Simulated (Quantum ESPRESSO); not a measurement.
# Tuning a hybrid functional on SiC (Moissanite 3C), part 3 of 3

Aim: the gap of SiC (Moissanite 3C) for a series of mixing parameters, and the slope.

Quantum ESPRESSO 7.5; DFT PBE, scalar-relativistic, plane waves, PseudoDojo norm-conserving pseudopotentials, table sr-pbe-0.4.1-standard (the session's first sound run).

So far. Step 7 (Hybrid run, α = 0.2): At α = 0.2 the gap is 2.080 eV, +184 meV from α = 0.15.

## Step 8: Hybrid run, α = 0.25

Level of this step: DFT HSE-type hybrid, scalar-relativistic, plane waves, PseudoDojo norm-conserving pseudopotentials, table sr-pbe-0.4.1-standard (Quantum ESPRESSO).

The geometry of step 7 again, with the exact exchange changed.

Input file scf.in:

```
&CONTROL
  calculation = 'scf'
  prefix      = 'x'
  outdir      = './tmp'
  pseudo_dir  = './pseudo'
  tprnfor     = .false.
  tstress     = .false.
/
&SYSTEM
  ibrav        = 0
  nat          = 2
  ntyp         = 2
  ecutwfc      = 82.0
  input_dft    = 'hse'
  occupations  = 'fixed'
  nbnd         = 6
  nqx1         = 3
  nqx2         = 3
  nqx3         = 3
  ecutfock     = 123
  exx_fraction = 0.25
/
&ELECTRONS
  conv_thr         = 1.0d-08
  mixing_beta      = 0.7
  electron_maxstep = 100
/
ATOMIC_SPECIES
 Si     28.0850  Si.upf
 C      12.0110  C.upf
CELL_PARAMETERS angstrom
     0.000000000    2.179000000    2.179000000
     2.179000000    0.000000000    2.179000000
     2.179000000    2.179000000    0.000000000
ATOMIC_POSITIONS crystal
 Si     0.000000000   0.000000000   0.000000000
 C      0.750000000   0.750000000   0.750000000
K_POINTS automatic
 6 6 6 0 0 0
```

Started as:

```console
OMP_NUM_THREADS=1 mpirun -n 8 pw.x -nk 8 -in scf.in > scf.out
```

Output:

```text
[banner, memory and clock lines left out]
Program PWSCF v.7.5

     IMPORTANT: XC functional enforced from input :
     Exchange-correlation= HSE
                           (   1   4  12   4   0   0   0)
     EXX-fraction              =        0.25
     Any further DFT definition will be discarded
     Please, verify this is what you really want

     EXX fraction changed:   0.25
     Message from routine setup :
     BEWARE: nonlinear core correction is not consistent with hybrid XC
[...]
convergence has been achieved in   1 iterations

     Using ACE for calculation of exact exchange
     ACE projected onto     6 (nbndproj) and applied to     6 (nbnd) bands
     BEWARE: negative dexx:  -0.565E-08

!!   total energy              =     -20.24515730 Ry
     Harris-Foulkes estimate   =     -20.24515730 Ry
     est. exchange err (dexx)  =          5.7E-09 Ry
     - averaged Fock potential =       2.26670641 Ry
     + Fock energy (ACE)       =      -1.13336482 Ry

     EXX self-consistency reached

     XML data file, charge density, pseudopotentials, collected wavefunctions
```

Elapsed: 9.1 s, on 8 MPI ranks of AMD EPYC 7B13 (Zen 3), shared host; peak memory 0.3 GiB; 70 s of CPU time.

At α = 0.25 the gap is 2.267 eV, +187 meV from α = 0.2.

## Step 9: Hybrid run, α = 0.3

The geometry of step 8 again, with the exact exchange changed.

scf.in: that of step 8 with these lines changed.

```diff
@@ -20,3 +20,3 @@
   ecutfock     = 123
-  exx_fraction = 0.25
+  exx_fraction = 0.3
 /
```

Output:

```text
[banner, memory and clock lines left out]
Program PWSCF v.7.5

     IMPORTANT: XC functional enforced from input :
     Exchange-correlation= HSE
                           (   1   4  12   4   0   0   0)
     EXX-fraction              =        0.25
     Any further DFT definition will be discarded
     Please, verify this is what you really want

     EXX fraction changed:   0.30
     Message from routine setup :
     BEWARE: nonlinear core correction is not consistent with hybrid XC
[...]
convergence has been achieved in   1 iterations

     Using ACE for calculation of exact exchange
     ACE projected onto     6 (nbndproj) and applied to     6 (nbnd) bands
     BEWARE: negative dexx:  -0.629E-08

!!   total energy              =     -20.18698647 Ry
     Harris-Foulkes estimate   =     -20.18698647 Ry
     est. exchange err (dexx)  =          6.3E-09 Ry
     - averaged Fock potential =       2.72167975 Ry
     + Fock energy (ACE)       =      -1.36083646 Ry

     EXX self-consistency reached

     XML data file, charge density, pseudopotentials, collected wavefunctions
```

The job ended after 9.7 s (8 MPI ranks; peak memory 0.3 GiB; 76 s of CPU time).

At α = 0.3 the gap is 2.456 eV, +189 meV from α = 0.25.

## Step 10: Hybrid run, α = 0.35

Against step 9, at the same geometry, the exact exchange changes.

scf.in: that of step 9 with these lines changed.

```diff
@@ -20,3 +20,3 @@
   ecutfock     = 123
-  exx_fraction = 0.3
+  exx_fraction = 0.35
 /
```

Output:

```text
[banner, memory and clock lines left out]
Program PWSCF v.7.5

     IMPORTANT: XC functional enforced from input :
     Exchange-correlation= HSE
                           (   1   4  12   4   0   0   0)
     EXX-fraction              =        0.25
     Any further DFT definition will be discarded
     Please, verify this is what you really want

     EXX fraction changed:   0.35
     Message from routine setup :
     BEWARE: nonlinear core correction is not consistent with hybrid XC
[...]
convergence has been achieved in   1 iterations

     Using ACE for calculation of exact exchange
     ACE projected onto     6 (nbndproj) and applied to     6 (nbnd) bands
     BEWARE: negative dexx:  -0.900E-08

!!   total energy              =     -20.12902474 Ry
     Harris-Foulkes estimate   =     -20.12902474 Ry
     est. exchange err (dexx)  =          9.0E-09 Ry
     - averaged Fock potential =       3.17715184 Ry
     + Fock energy (ACE)       =      -1.58857012 Ry

     EXX self-consistency reached

     XML data file, charge density, pseudopotentials, collected wavefunctions
```

Run time: 10 s. Hardware: 8 MPI ranks; peak memory 0.3 GiB; 82 s of CPU time.

At α = 0.35 the gap is 2.648 eV, +192 meV from α = 0.3.

## Step 11: Hybrid run, α = 0.4

Against step 10, at the same geometry, the exact exchange changes.

scf.in: that of step 10 with these lines changed.

```diff
@@ -20,3 +20,3 @@
   ecutfock     = 123
-  exx_fraction = 0.35
+  exx_fraction = 0.4
 /
```

Output:

```text
[banner, memory and clock lines left out]
Program PWSCF v.7.5

     IMPORTANT: XC functional enforced from input :
     Exchange-correlation= HSE
                           (   1   4  12   4   0   0   0)
     EXX-fraction              =        0.25
     Any further DFT definition will be discarded
     Please, verify this is what you really want

     EXX fraction changed:   0.40
     Message from routine setup :
     BEWARE: nonlinear core correction is not consistent with hybrid XC
[...]
convergence has been achieved in   1 iterations

     Using ACE for calculation of exact exchange
     ACE projected onto     6 (nbndproj) and applied to     6 (nbnd) bands
     BEWARE: negative dexx:  -0.537E-08

!!   total energy              =     -20.07126800 Ry
     Harris-Foulkes estimate   =     -20.07126800 Ry
     est. exchange err (dexx)  =          5.4E-09 Ry
     - averaged Fock potential =       3.63312600 Ry
     + Fock energy (ACE)       =      -1.81655729 Ry

     EXX self-consistency reached

     XML data file, charge density, pseudopotentials, collected wavefunctions
```

Elapsed: 10 s, on 8 MPI ranks; peak memory 0.3 GiB; 79 s of CPU time.

At α = 0.4 the gap is 2.842 eV, +194 meV from α = 0.35.

## Step 12: Hybrid run, α = 0.45

Against step 11, at the same geometry, the exact exchange changes.

scf.in: that of step 11 with these lines changed.

```diff
@@ -20,3 +20,3 @@
   ecutfock     = 123
-  exx_fraction = 0.4
+  exx_fraction = 0.45
 /
```

Output:

```text
[banner, memory and clock lines left out]
Program PWSCF v.7.5

     IMPORTANT: XC functional enforced from input :
     Exchange-correlation= HSE
                           (   1   4  12   4   0   0   0)
     EXX-fraction              =        0.25
     Any further DFT definition will be discarded
     Please, verify this is what you really want

     EXX fraction changed:   0.45
     Message from routine setup :
     BEWARE: nonlinear core correction is not consistent with hybrid XC
[...]
convergence has been achieved in   1 iterations

     Using ACE for calculation of exact exchange
     ACE projected onto     6 (nbndproj) and applied to     6 (nbnd) bands
     BEWARE: negative dexx:  -0.917E-08

!!   total energy              =     -20.01371230 Ry
     Harris-Foulkes estimate   =     -20.01371230 Ry
     est. exchange err (dexx)  =          9.2E-09 Ry
     - averaged Fock potential =       4.08958032 Ry
     + Fock energy (ACE)       =      -2.04478170 Ry

     EXX self-consistency reached

     XML data file, charge density, pseudopotentials, collected wavefunctions
```

It took 10 s on 8 MPI ranks; peak memory 0.3 GiB.

At α = 0.45 the gap is 3.039 eV, +196 meV from α = 0.4.

## Step 13: What came out

| Property | Result |
| --- | --- |
| α = 0.01 | gap 1.392 eV |
| α = 0.05 | gap 1.534 eV |
| α = 0.1 | gap 1.713 eV |
| α = 0.15 | gap 1.895 eV |
| α = 0.2 | gap 2.080 eV |
| α = 0.25 | gap 2.267 eV |
| α = 0.3 | gap 2.456 eV |
| α = 0.35 | gap 2.648 eV |
| α = 0.4 | gap 2.842 eV |
| α = 0.45 | gap 3.039 eV |

**Reading.** The gap grows almost linearly with the share α of exact exchange: E_g = 1.34 eV + 3.74 eV · α, with a largest miss of 14 meV. The exchange is screened beyond 1/ω with ω = 0.106 per bohr, so only its short-range part is mixed in. The gap is read on the 6×6×6 mesh, with exchange summed on 3×3×3 points; an extremum off the mesh would lower it, and a coarse exchange sum shifts gap and slope. Total energies of these runs are not comparable with the semilocal one. The pseudopotentials and their core corrections were made with PBE.

[Launcher and loader lines and one remark on files are left out of these logs.]

[Logs are printed without paths, hosts, clocks, repeated set-up lines and the standing remarks that a program may print on its own settings, such as how far it seeks lower states.]

[Hosts, paths, dates, database ids (printed as entryN), source tags and the programs' standing remarks are cut or masked in the printed files.]
